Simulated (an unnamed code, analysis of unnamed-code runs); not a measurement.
# SiO2 (P3_221): Si_i (6-fold void), q = +3

Wanted: the geometry of Si_i (6-fold void) at charge +3 in SiO2 (P3_221), and the states that it brings. We take a cell of 72 host atoms with 1 Si put in.

Program: the unnamed code. Level of theory: plane-wave PAW DFT, PBE; relaxation and single points of a defect supercell at fixed charge in a uniform background. Results are calculated unless marked as measured.

## Step 1: Set-up

The cell holds 73 atoms: 25 Si and 48 O. Its edges and angles: a = 10.042 Å, b = 10.042 Å, c = 11.019 Å, α = 90.0°, β = 90.0°, γ = 120.0°. It derives from SiO2 (space group P3_221). Nearest the centre at fractional (0.463, 0.173, 0.405): Si73 at 0.00 Å, O9 at 2.14 Å, Si3 at 2.20 Å, O23 at 2.27 Å, O17 at 2.28 Å, O40 at 2.29 Å, O7 at 2.37 Å, O51 at 2.65 Å. The cell carries charge +3.

As a file:

```xyz
73
Lattice="10.0416 0.0000 0.0000 -5.0208 8.6963 0.0000 0.0000 0.0000 11.0185" Properties=species:S:1:pos:R:3 pbc="T T T"
Si   -1.1961    2.0718    1.8364
Si    1.3143    2.2764    0.0000
Si    2.3923    0.0000    3.6728
O    -1.0719    3.2356    2.9687
O     0.8277    3.6586    4.8051
O     0.2442    1.8021    1.1323
O     1.4385    1.1125    4.3770
O     2.7546    2.5461    0.7042
O     3.3381    0.6895    2.5406
Si   -1.1961    2.0718    7.3457
Si    1.3143    2.2764    5.5093
Si    2.3923    0.0000    9.1821
O    -1.0719    3.2356    8.4779
O     0.8277    3.6586   10.3144
O     0.2442    1.8021    6.6415
O     1.4385    1.1125    9.8863
O     2.7546    2.5461    6.2134
O     3.3381    0.6895    8.0499
Si   -3.7066    6.4199    1.8364
Si   -1.1961    6.6245    0.0000
Si   -0.1181    4.3482    3.6728
O    -3.5823    7.5838    2.9687
O    -1.6827    8.0068    4.8051
O    -2.2662    6.1502    1.1323
O    -1.0719    5.4607    4.3770
O     0.2442    6.8943    0.7042
O     0.8277    5.0377    2.5406
Si   -3.7066    6.4199    7.3457
Si   -1.1961    6.6245    5.5093
Si   -0.1181    4.3482    9.1821
O    -3.5823    7.5838    8.4779
O    -1.6827    8.0068   10.3144
O    -2.2662    6.1502    6.6415
O    -1.0719    5.4607    9.8863
O     0.2442    6.8943    6.2134
O     0.8277    5.0377    8.0499
Si    3.8247    2.0718    1.8364
Si    6.3351    2.2764    0.0000
Si    7.4131    0.0000    3.6728
O     3.9489    3.2356    2.9687
O     5.8485    3.6586    4.8051
O     5.2650    1.8021    1.1323
O     6.4593    1.1125    4.3770
O     7.7754    2.5461    0.7042
O     8.3589    0.6895    2.5406
Si    3.8247    2.0718    7.3457
Si    6.3351    2.2764    5.5093
Si    7.4131    0.0000    9.1821
O     3.9489    3.2356    8.4779
O     5.8485    3.6586   10.3144
O     5.2650    1.8021    6.6415
O     6.4593    1.1125    9.8863
O     7.7754    2.5461    6.2134
O     8.3589    0.6895    8.0499
Si    1.3143    6.4199    1.8364
Si    3.8247    6.6245    0.0000
Si    4.9027    4.3482    3.6728
O     1.4385    7.5838    2.9687
O     3.3381    8.0068    4.8051
O     2.7546    6.1502    1.1323
O     3.9489    5.4607    4.3770
O     5.2650    6.8943    0.7042
O     5.8485    5.0377    2.5406
Si    1.3143    6.4199    7.3457
Si    3.8247    6.6245    5.5093
Si    4.9027    4.3482    9.1821
O     1.4385    7.5838    8.4779
O     3.3381    8.0068   10.3144
O     2.7546    6.1502    6.6415
O     3.9489    5.4607    9.8863
O     5.2650    6.8943    6.2134
O     5.8485    5.0377    8.0499
Si    3.7783    1.5073    4.4640
```

Screening for the image-charge correction: ε∞ = (2.49, 2.49, 2.52), ε0 = (4.63, 4.63, 4.85), from a response run on this crystal (DFPT, PBEsol) at that run's own cell.

The cell's shortest repeat is 10.0 Å.

Spin is on, and the cell's moment is fixed at 1 μB.

## Step 2: Geometry, PBE

Each atom starts 0.05 Å or so off its site in a random direction. Forces are taken at the zone centre alone. The cell holds 3 electrons fewer than the neutral one, with a uniform background that keeps it neutral on the whole. The electron count is odd, so at least one spin is unpaired; this run locks the moment at 1 μB.

The input, qp3_M1.relax_smeared/input.yaml:

```yaml
crystal:
  lattice:
    - [5.02081909, 0.0, 0.0]
    - [-2.51040954, 4.34815688, 0.0]
    - [0.0, 0.0, 5.50927426]
  atoms:
    - { symbol: Si, position: [0.0, 0.47647467, 0.33333333] }
    - { symbol: Si, position: [0.52352533, 0.52352533, 0.0] }
    - { symbol: Si, position: [0.47647467, 0.0, 0.66666667] }
    - { symbol: O, position: [0.15858011, 0.74413721, 0.53885049] }
    - { symbol: O, position: [0.5855571, 0.84141989, 0.87218382] }
    - { symbol: O, position: [0.25586279, 0.4144429, 0.20551716] }
    - { symbol: O, position: [0.4144429, 0.25586279, 0.79448284] }
    - { symbol: O, position: [0.84141989, 0.5855571, 0.12781618] }
    - { symbol: O, position: [0.74413721, 0.15858011, 0.46114951] }
  supercell: [2, 2, 2]
  defects:
    - { interstitial: { symbol: Si, position: [0.462931, 0.173328, 0.405135] } }
total_charge: 3
basis:
  ecutwfc: 420
  xc_grid: 2
hamiltonian:
  xc: pbe
  pseudopotentials: { kind: paw, paw: { folder: soft_1 } }
kpoints:
  mp_grid: { grid: [1, 1, 1] }
magnetization:
  spin_polarized: true
  initial_magnetization: 1
  spin_locking: { lock_magnetization: hard }
scf:
  occupations: { method: fermi_dirac, width: 0.01 }
  max_iter: 60
output:
  forces: true
  charged_corrections: { epsilon: [2.49, 2.49, 2.52], static_epsilon: [4.63, 4.63, 4.85] }
relax:
  f_tol: 0.01
  max_steps: 80
  random_displacement: { amplitude: 0.05, seed: 8656 }
checkpoint:
  write: "../qp3_M1.relax_smeared.run"
  compress: false
  write_wavefunctions: true
  write_every: 100000
```

Command:

```
$ dft run input.yaml --threads 4 --pin off --max-ram 7536MiB --backend cpu --events-out ev --progress --plain --runs-dir out
```

Numbers of over 12 decimals in the logs are rounded to 6 here.

Output:

```text
[... repeated set-up lines and file paths are left out, and long positions are rounded to six places ...]
Engine: dft, aarch64-unknown-linux-gnu
Pseudopotentials: kind: paw
Pseudopotential: Si, paw, valence charge 4, recommended cutoff 420 eV (normal), soft_1/Si.paw
Pseudopotential: O, paw, valence charge 6, recommended cutoff 420 eV (normal), soft_1/O.paw
Functional definition: PBE
  parameter kappa = 0.804
  parameter beta = 0.066725
  exchange = pbe_x(kappa = kappa, mu = beta*pi^2/3)
  correlation = pbe_c(beta = beta)
Crystal: 73 atoms, lattice volume = 962.197 Å³
Basis set: ecut = 420 eV, 18793 PW (Γ), exchange–correlation on 144×144×150 points (8 copies of the dense FFT grid, shifted against one another)
Bands: 266, of which v1, the nominal top of the filled ones, is band 193 counted from 1 (192 counted from 0)
Symmetry: 1 space group operations
k-points: 1
Non-local potential: Si, projectors of the file, l = 0: 2, l = 1: 2, l = 2: 1
Non-local potential: O, projectors of the file, l = 0: 2, l = 1: 2, l = 2: 1
PAW form: soft (Blöchl's): semilocal exchange-correlation on the pseudo side does not see the compensation charge
PAW one-centre angular grid: Si, 110 points (default); XC on 64 Gauss nodes
PAW one-centre angular grid: O, 110 points (default); XC on 64 Gauss nodes
Initial density: superposition of atomic densities (chi_scale 0.1, normalization cell, long waves kept (reshape's long-wave potential 0.33 eV rms))
Starting moments: Σ|m| = 1 μB on 73 of 73 sites
Initial wavefunctions: pseudopotential atomic-orbital guess
Functional: x = pbe(κ = 0.804, μ = 0.219515), c = pbe(β = 0.066725)
SCF iter   1: F=—  HF=-43267.541113 eV  |F-HF|=—  |Δ(HF+E_count)|=         —  Δρ=7.19e-2 (↑7.11e-2 ↓7.19e-2)  dr2=1.83e2  dr2_m=1.18e-1  M=1.000 μB ∫|m|=1.038 μB  β_m=0.30  ethr=3.10e-3  ⟨swp⟩=7.0  Hψ=2586  notcnv=0  defer=24
preconditioner: auto → Resta (q_TF=auto, 2.342 Å⁻¹)  ε∞=2.8  [insulator: Δε(μ)=1.006 eV  Ē_g=17.712 eV  σ=0.010 eV  W_gap=1.00  n_scr=212 (ndim 8)  ℏωp=23.5 eV  f_vac=0.013  D(μ)=0.00/eV (n_scr^D=0)  ε∞_Penn≈2.8]
spin=Collinear: Resta preconditioning applied to the charge; magnetization (m = ρ↑ − ρ↓) channel mixes plain (no charge-response kernel on spin).
SCF iter   2: F=—  HF=-43224.792710 eV  |F-HF|=—  |Δ(HF+E_count)|=    4.27e1  Δρ=3.10e-2 (↑3.05e-2 ↓3.10e-2)  dr2=3.52e1  dr2_m=1.91e-1  M=1.000 μB ∫|m|=1.050 μB  β_m=0.40  ethr=3.10e-3  ⟨swp⟩=3.0  Hψ=1012  notcnv=0  defer=139
SCF iter   3: F=—  HF=-43217.453536 eV  |F-HF|=—  |Δ(HF+E_count)|=    7.34e0  Δρ=1.73e-2 (↑1.40e-2 ↓1.73e-2)  dr2=5.90e0  dr2_m=1.63e-1  M=1.000 μB ∫|m|=1.106 μB  β_m=0.48  ethr=3.10e-3  ⟨swp⟩=3.0  Hψ=962  notcnv=0  defer=138
SCF iter   4: F=—  HF=-43217.050001 eV  |F-HF|=—  |Δ(HF+E_count)|=   4.04e-1  Δρ=1.05e-2 (↑7.83e-3 ↓1.05e-2)  dr2=2.32e0  dr2_m=6.37e-2  M=1.000 μB ∫|m|=1.094 μB  β_m=0.52  ethr=1.53e-3  ⟨swp⟩=2.5  Hψ=698  notcnv=0  defer=138
SCF iter   5: F=—  HF=-43217.037535 eV  |F-HF|=—  |Δ(HF+E_count)|=   1.25e-2  Δρ=6.91e-3 (↑2.81e-3 ↓6.91e-3)  dr2=9.06e-1  dr2_m=7.81e-2  M=1.000 μB ∫|m|=1.117 μB  β_m=0.48  ethr=6.03e-4  ⟨swp⟩=2.0  Hψ=698  notcnv=0  defer=138
SCF iter   6: F=—  HF=-43217.056886 eV  |F-HF|=—  |Δ(HF+E_count)|=   1.94e-2  Δρ=5.42e-3 (↑1.64e-3 ↓5.42e-3)  dr2=5.12e-1  dr2_m=5.13e-2  M=1.000 μB ∫|m|=1.121 μB  β_m=0.42  ethr=2.35e-4  ⟨swp⟩=2.0  Hψ=782  notcnv=0  defer=138
SCF iter   7: F=—  HF=-43217.031103 eV  |F-HF|=—  |Δ(HF+E_count)|=   2.58e-2  Δρ=4.24e-3 (↑1.05e-3 ↓4.24e-3)  dr2=2.91e-1  dr2_m=3.20e-2  M=1.000 μB ∫|m|=1.106 μB  β_m=0.40  ethr=1.33e-4  ⟨swp⟩=2.0  Hψ=415  notcnv=0  defer=138
SCF iter   8: F=—  HF=-43217.029027 eV  |F-HF|=—  |Δ(HF+E_count)|=   2.08e-3  Δρ=3.59e-3 (↑6.25e-4 ↓3.59e-3)  dr2=2.05e-1  dr2_m=2.67e-2  M=1.000 μB ∫|m|=1.104 μB  β_m=0.33  ethr=7.55e-5  ⟨swp⟩=2.0  Hψ=396  notcnv=0  defer=138
SCF iter   9: F=—  HF=-43217.030398 eV  |F-HF|=—  |Δ(HF+E_count)|=   1.37e-3  Δρ=1.56e-3 (↑4.73e-4 ↓1.56e-3)  dr2=4.15e-2  dr2_m=4.94e-3  M=1.000 μB ∫|m|=1.098 μB  β_m=0.33  ethr=5.33e-5  ⟨swp⟩=2.0  Hψ=396  notcnv=0  defer=138
SCF iter  10: F=—  HF=-43217.034339 eV  |F-HF|=—  |Δ(HF+E_count)|=   3.94e-3  Δρ=1.16e-3 (↑3.40e-4 ↓1.16e-3)  dr2=2.19e-2  dr2_m=2.58e-3  M=1.000 μB ∫|m|=1.099 μB  β_m=0.46  ethr=1.08e-5  ⟨swp⟩=2.0  Hψ=668  notcnv=0  defer=138
SCF iter  11: F=—  HF=-43217.039435 eV  |F-HF|=—  |Δ(HF+E_count)|=   5.10e-3  Δρ=1.75e-3 (↑2.00e-4 ↓1.75e-3)  dr2=4.52e-2  dr2_m=6.23e-3  M=1.000 μB ∫|m|=1.100 μB  β_m=0.35  ethr=5.68e-6  ⟨swp⟩=2.0  Hψ=644  notcnv=0  defer=138
SCF iter  12: F=—  HF=-43217.038881 eV  |F-HF|=—  |Δ(HF+E_count)|=   5.54e-4  Δρ=9.42e-4 (↑1.23e-4 ↓9.42e-4)  dr2=1.39e-2  dr2_m=1.86e-3  M=1.000 μB ∫|m|=1.100 μB  β_m=0.37  ethr=5.68e-6  ⟨swp⟩=2.0  Hψ=396  notcnv=0  defer=138
SCF iter  13: F=—  HF=-43217.038831 eV  |F-HF|=—  |Δ(HF+E_count)|=   5.05e-5  Δρ=5.71e-4 (↑5.82e-5 ↓5.71e-4)  dr2=5.13e-3  dr2_m=6.94e-4  M=1.000 μB ∫|m|=1.100 μB  β_m=0.43  ethr=3.62e-6  ⟨swp⟩=2.0  Hψ=396  notcnv=0  defer=138
SCF iter  14: F=—  HF=-43217.038680 eV  |F-HF|=—  |Δ(HF+E_count)|=   1.51e-4  Δρ=1.17e-4 (↑4.92e-5 ↓1.17e-4)  dr2=2.21e-4  dr2_m=2.18e-5  M=1.000 μB ∫|m|=1.100 μB  β_m=0.42  ethr=1.33e-6  ⟨swp⟩=1.0  Hψ=394  notcnv=0  defer=138
SCF iter  15: F=—  HF=-43217.038078 eV  |F-HF|=—  |Δ(HF+E_count)|=   6.02e-4  Δρ=7.64e-5 (↑2.56e-5 ↓7.64e-5)  dr2=1.04e-4  dr2_m=9.57e-6  M=1.000 μB ∫|m|=1.100 μB  β_m=0.38  ethr=5.74e-8  ⟨swp⟩=2.0  Hψ=680  notcnv=0  defer=138
SCF iter  16: F=—  HF=-43217.038087 eV  |F-HF|=—  |Δ(HF+E_count)|=   8.65e-6  Δρ=4.15e-5 (↑1.62e-5 ↓4.15e-5)  dr2=2.83e-5  dr2_m=3.05e-6  M=1.000 μB ∫|m|=1.100 μB  β_m=0.37  ethr=2.70e-8  ⟨swp⟩=1.5  Hψ=395  notcnv=0  defer=138
SCF iter  17: F=—  HF=-43217.038096 eV  |F-HF|=—  |Δ(HF+E_count)|=   8.52e-6  Δρ=3.16e-5 (↑4.93e-6 ↓3.16e-5)  dr2=1.48e-5  dr2_m=2.07e-6  M=1.000 μB ∫|m|=1.100 μB  β_m=0.33  ethr=7.34e-9  ⟨swp⟩=2.0  Hψ=611  notcnv=0  defer=138
SCF iter  18: F=—  HF=-43217.038095 eV  |F-HF|=—  |Δ(HF+E_count)|=   1.53e-7  Δρ=1.01e-5 (↑3.57e-6 ↓1.01e-5)  dr2=1.57e-6  dr2_m=2.05e-7  M=1.000 μB ∫|m|=1.100 μB  β_m=0.33  ethr=6.49e-10  ⟨swp⟩=2.0  Hψ=1277  notcnv=0
SCF iter  19: F=—  HF=-43217.038096 eV  |F-HF|=—  |Δ(HF+E_count)|=   4.47e-7  Δρ=5.84e-6 (↑2.22e-6 ↓5.84e-6)  dr2=5.34e-7  dr2_m=6.60e-8  M=1.000 μB ∫|m|=1.100 μB  β_m=0.33  ethr=4.07e-10  ⟨swp⟩=3.0  Hψ=1202  notcnv=0
SCF iter  20: F=—  HF=-43217.038096 eV  |F-HF|=—  |Δ(HF+E_count)|=   1.40e-7  Δρ=3.94e-6 (↑1.24e-6 ↓3.94e-6)  dr2=2.38e-7  dr2_m=3.21e-8  M=1.000 μB ∫|m|=1.100 μB  β_m=0.30  ethr=1.39e-10  ⟨swp⟩=2.0  Hψ=916  notcnv=0
[...]
relax step  12: F+E_penalty+E_count = -43223.60204019 eV  Δ(F+E_penalty+E_count) = -8.140e-3 eV  max|allowed force component| = 2.118e-1 eV/Å  Δτ_max = 0.0479 Å  (7 SCF iters, dr2 threshold 5.91e-6 eV, accepted)
relax step  13: F+E_penalty+E_count = -43223.63928941 eV  Δ(F+E_penalty+E_count) = -3.725e-2 eV  max|allowed force component| = 5.796e-1 eV/Å  Δτ_max = 0.2000 Å  (7 SCF iters, dr2 threshold 2.13e-5 eV, accepted)
relax step  14: F+E_penalty+E_count = -43223.66523673 eV  Δ(F+E_penalty+E_count) = -2.595e-2 eV  max|allowed force component| = 2.680e-1 eV/Å  Δτ_max = 0.0335 Å  (5 SCF iters, dr2 threshold 1.00e-4 eV, accepted)
relax step  15: F+E_penalty+E_count = -43223.71064213 eV  Δ(F+E_penalty+E_count) = -4.541e-2 eV  max|allowed force component| = 2.047e-1 eV/Å  Δτ_max = 0.2000 Å  (7 SCF iters, dr2 threshold 1.54e-5 eV, accepted)
relax step  16: F+E_penalty+E_count = -43223.72748168 eV  Δ(F+E_penalty+E_count) = -1.684e-2 eV  max|allowed force component| = 2.197e-1 eV/Å  Δτ_max = 0.2000 Å  (7 SCF iters, dr2 threshold 8.96e-6 eV, accepted)
relax step  17: F+E_penalty+E_count = -43223.73999323 eV  Δ(F+E_penalty+E_count) = -1.251e-2 eV  max|allowed force component| = 7.204e-2 eV/Å  Δτ_max = 0.0554 Å  (6 SCF iters, dr2 threshold 2.81e-5 eV, accepted)
relax step  18: F+E_penalty+E_count = -43223.74205181 eV  Δ(F+E_penalty+E_count) = -2.059e-3 eV  max|allowed force component| = 2.047e-2 eV/Å  Δτ_max = 0.0256 Å  (8 SCF iters, dr2 threshold 5.58e-7 eV, accepted)
relax step  19: F+E_penalty+E_count = -43223.74220304 eV  Δ(F+E_penalty+E_count) = -1.512e-4 eV  max|allowed force component| = 2.027e-2 eV/Å  Δτ_max = 0.0125 Å  (7 SCF iters, accepted)
relax step  20: F+E_penalty+E_count = -43223.74214790 eV  Δ(F+E_penalty+E_count) = +5.513e-5 eV  max|allowed force component| = 4.020e-2 eV/Å  Δτ_max = 0.0259 Å  (8 SCF iters, rejected (line search))
relax step  21: F+E_penalty+E_count = -43223.74235210 eV  Δ(F+E_penalty+E_count) = -1.491e-4 eV  max|allowed force component| = 2.195e-2 eV/Å  Δτ_max = 0.0125 Å  (7 SCF iters, accepted)
relax step  22: F+E_penalty+E_count = -43223.74238526 eV  Δ(F+E_penalty+E_count) = -3.316e-5 eV  max|allowed force component| = 7.778e-3 eV/Å  Δτ_max = 0.0022 Å  (5 SCF iters, dr2 threshold 4.73e-7 eV, accepted)
iter 1 solved again at ethr=2.16e-11 eV; its pass at ethr=3.10e-3 eV (dr2=8.30e-8 eV) is discarded
SCF iter   1: F=—  HF=-43223.742385 eV  |F-HF|=—  |Δ(HF+E_count)|=         —  Δρ=1.63e-6 (↑1.63e-6 ↓1.61e-6)  dr2=8.30e-8  dr2_m=2.78e-10  M=1.000 μB ∫|m|=1.053 μB  β_m=0.30  ethr=2.16e-11  ⟨swp⟩=1.0  Hψ=1476  notcnv=0  defer=138
SCF iter   2: F=-43223.742385 eV  HF=-43223.742385 eV  |F-HF|=4.93e-9  |Δ(HF+E_count)|=   5.18e-9  Δρ=8.85e-7 (↑8.85e-7 ↓8.68e-7)  dr2=2.81e-8  dr2_m=1.65e-10  M=1.000 μB ∫|m|=1.053 μB  ethr=2.16e-11  ⟨swp⟩=3.0  Hψ=1214  notcnv=0
SCF 23 converged in 2 iterations: F = -43223.742385 eV  dr2 = 2.81e-8
relax step  23: F+E_penalty+E_count = -43223.74238528 eV  Δ(F+E_penalty+E_count) = -2.512e-8 eV  max|allowed force component| = 7.777e-3 eV/Å  Δτ_max = 0.0000 Å  (2 SCF iters, accepted)
NSCF: frozen V_eff on 1 k-points
the band table was solved once a step of the walk had ended and its energy, with any forces and stress, was formed, with the checks that follow a solve (2538 applications of the Hamiltonian). They found nothing against the state; [...]
SCF converged after 2 iterations
Magnetization: 1.0000 μB (193.0000 up, 192.0000 down)
Absolute magnetization: 1.0532 μB (∫|ρ↑−ρ↓|, with the PAW one-centre terms)
Spin contamination: 0.0024 ħ² per cell (⟨S²⟩ above its minimum at these occupations)
Per-site moments (μB) at R_I (Å): [(4.385542634932385e-5, 0.666946), (3.499278498121488e-5, 0.666629), (-8.688731465187977e-5, 0.641134), [... 70 left out ...]
Free energy (F): -43223.742385 eV
Harris-Foulkes:  -43223.742385 eV  (|F-HF|=4.93e-9)
Internal energy: -43223.742385 eV  (E = F + TS)
E sigma→0 (E₀):  -43223.742385 eV
Fermi energy:    4.046368 (↑ 5.319011, ↓ 3.572465) eV
--- Per-component energies (eV) ---
  E_band       = -1797.556586
  E_kinetic    = 9306.038868
  E_local      = -24159.237304  (includes V_loc(G=0)·N_el)
  E_nonlocal   = 3045.448147
  E_hartree    = 8884.608262
  E_xc         = -4844.642853
  E_vxc        = -5576.576843  (∫ρ·V_xc dr)
  E_paw        = -20648.500438  (= ΣΔE_a)
  E_vpaw       = -2182.485779  (= ΣTr[D̂ρ^β])
  E_aug_tail   = 0.039739  (compensation charges beyond the density's cutoff)
  E_ewald      = -14807.496807
  E_smearing   = -0.000000  (= −TS)
  E_closure    = 0.000000  (closes the sum)
  E_deformation_potential = 34.361886  (in the stress; not in F)
  Σ components = -43223.742385   (vs F -43223.742385, Δ=0.00e0)
--- Forces (eV/Å), atoms counted from 1 ---
  atom   1  Si     0.00038956    -0.00158346     0.00060221
  atom   2  Si     0.00057697    -0.00010090     0.00012741
  atom   3  Si    -0.00251849    -0.00358699    -0.00124211
  [... 3 atoms left out ...]
  atom   7  O     -0.00009053     0.00004392    -0.00070049
  [... 1 atom left out ...]
  atom   9  O      0.00203511     0.00140902    -0.00322988
  [... 7 atoms left out ...]
  atom  17  O     -0.00069998     0.00230509     0.00016694
  [... 5 atoms left out ...]
  atom  23  O      0.00059904    -0.00555632    -0.00041638
  [... 13 atoms left out ...]
  atom  37  Si    -0.00069224     0.00139681    -0.00126579
  [... 2 atoms left out ...]
  atom  40  O      0.00012369    -0.00171121    -0.00109442
  [... 2 atoms left out ...]
  atom  43  O      0.00508678    -0.00331765    -0.00227855
  [... 7 atoms left out ...]
  atom  51  O      0.00274126     0.00032502     0.00139082
  [... 21 atoms left out ...]
  atom  73  Si    -0.00639207     0.00777698     0.00406292
  max |Σ_I F_I| component: 3.67e-5 eV/Å
--- Charged-cell corrections in eV (Makov–Payne, q = +3.000 e, ε = [4.630, 4.630, 4.850]) ---
  F (periodic)     = -43223.742385  (uncorrected; the corrections below are reported, never added to it)
  E_corr1          = +3.965412  (monopole, q²α_M/2ε̄L, of the cell on which ε is isotropic)
  F Makov-Payne    = -43219.776974  (F + E_corr1; no measured alignment; for a localised charge, not one spread in a band: unchecked)
  no potential alignment in this run, which stands beside a crystal: run the host's input off dft write-host-input, and read the two finished runs by dft place-levels (neither reads a slab, a wire or a sheet, whose cell leaves a vacuum)
--- Band table (eV) ---
  k-point 0 ↑: bands = ["-18.9264", "-18.1185", "-17.5220", "-16.9808", [... 258 left out ...] "13.6835", "13.6998", "13.7437", "13.7740"]
  k-point 0 ↓: bands = ["-18.8349", "-18.0244", "-17.4421", "-16.9511", [... 258 left out ...] "13.6922", "13.7096", "13.7583", "13.7904"]
--- Relaxed structure (23 steps of the walk, 22 accepted, 0 SCFs on fresh bases) ---
  F+E_penalty+E_count = -43223.74238528 eV   max|allowed force component| = 7.777e-3 eV/Å
  atoms:
    - { symbol: Si, position: [-0.006774, 0.247682, 0.164219] }
    - { symbol: Si, position: [0.248267, 0.259255, 0.002698] }
    - { symbol: Si, position: [0.222884, -0.002932, 0.329967] }
    [... 3 atoms left out ...]
    - { symbol: O, position: [0.195242, 0.120251, 0.397411] }
    [... 1 atom left out ...]
    - { symbol: O, position: [0.404244, 0.092614, 0.260596] }
    [... 7 atoms left out ...]
    - { symbol: O, position: [0.417253, 0.283231, 0.555542] }
    [... 5 atoms left out ...]
    - { symbol: O, position: [0.318410, 0.932937, 0.430464] }
    [... 13 atoms left out ...]
    - { symbol: Si, position: [0.511368, 0.256952, 0.163647] }
    [... 2 atoms left out ...]
    - { symbol: O, position: [0.588823, 0.377975, 0.274090] }
    [... 2 atoms left out ...]
    - { symbol: O, position: [0.670266, 0.111590, 0.402115] }
    [... 7 atoms left out ...]
    - { symbol: O, position: [0.624886, 0.209179, 0.603635] }
    [... 21 atoms left out ...]
    - { symbol: Si, position: [0.495269, 0.101196, 0.403631] }
```

Run time: 4.7 min. Hardware: 4 threads of Arm Neoverse V1, shared host; peak memory 1.6 GiB; 18 min of CPU time.

Step by step (22 of 23):

```csv
step,energy less that of the first step (eV),largest force component (eV/Å)
1,0.0000,6.4343
2,-2.7290,3.8043
3,-4.7013,1.2159
4,-5.4105,1.3683
5,-5.9498,0.8697
6,-6.1231,0.5657
7,-6.3518,0.9039
8,-6.4034,0.6141
9,-6.4739,0.5677
10,-6.5465,0.1104
11,-6.5558,0.3076
13,-6.6012,0.5796
14,-6.6271,0.2680
15,-6.6725,0.2047
16,-6.6894,0.2197
17,-6.7019,0.0720
18,-6.7040,0.0205
19,-6.7041,0.0203
20,-6.7041,0.0402
21,-6.7043,0.0220
22,-6.7043,0.0078
23,-6.7043,0.0078
```

Relaxation step 20 was tried and not accepted.

The atoms that moved most (Å, from the sites as typed, ahead of the random displacement, the mean shift of all atoms taken out):

| atom | dx | dy | dz | length |
| --- | --- | --- | --- | --- |
| Si73 | 0.690 | -0.629 | -0.014 | 0.934 |
| O9 | 0.259 | 0.114 | 0.333 | 0.437 |
| O43 | -0.286 | -0.144 | 0.056 | 0.325 |
| O8 | -0.174 | -0.074 | 0.191 | 0.268 |
| O45 | -0.191 | 0.133 | 0.047 | 0.237 |
| O23 | 0.199 | 0.104 | -0.060 | 0.233 |
| Si47 | 0.029 | 0.115 | 0.132 | 0.177 |
| Si19 | 0.065 | -0.083 | -0.138 | 0.174 |

The largest force component ends at 0.0078 eV/Å, within the tolerance of 0.01 eV/Å. The energy fell by 6.70 eV, counted from the randomly displaced start.

Neighbours of Si73 at the end:

| atom | distance (Å) |
| --- | --- |
| O43 | 1.708 |
| O23 | 1.759 |
| O9 | 1.802 |
| O51 | 2.513 |
| Si3 | 2.525 |
| Si47 | 2.703 |
| O40 | 2.834 |
| O17 | 2.862 |

Among the atoms that came to bonding distance: O23–Si73 1.76 Å (from 2.27); O43–Si73 1.71 Å (from 2.71).

[end of part 1 of 2]

[Logs are printed without paths, hosts, clocks, repeated set-up lines and the standing remarks that a program may print on its own settings, such as how far it seeks lower states.]

[Hosts, paths, dates, database ids (printed as entryN), source tags and the programs' standing remarks are cut or masked in the printed files.]

[A defect's name tells the site on which it was built; relaxed atoms can leave that site.]

[For some hosts the program warned that the k-mesh of the response run may be too coarse for force constants and the static dielectric constant; such warnings are not shown here.]
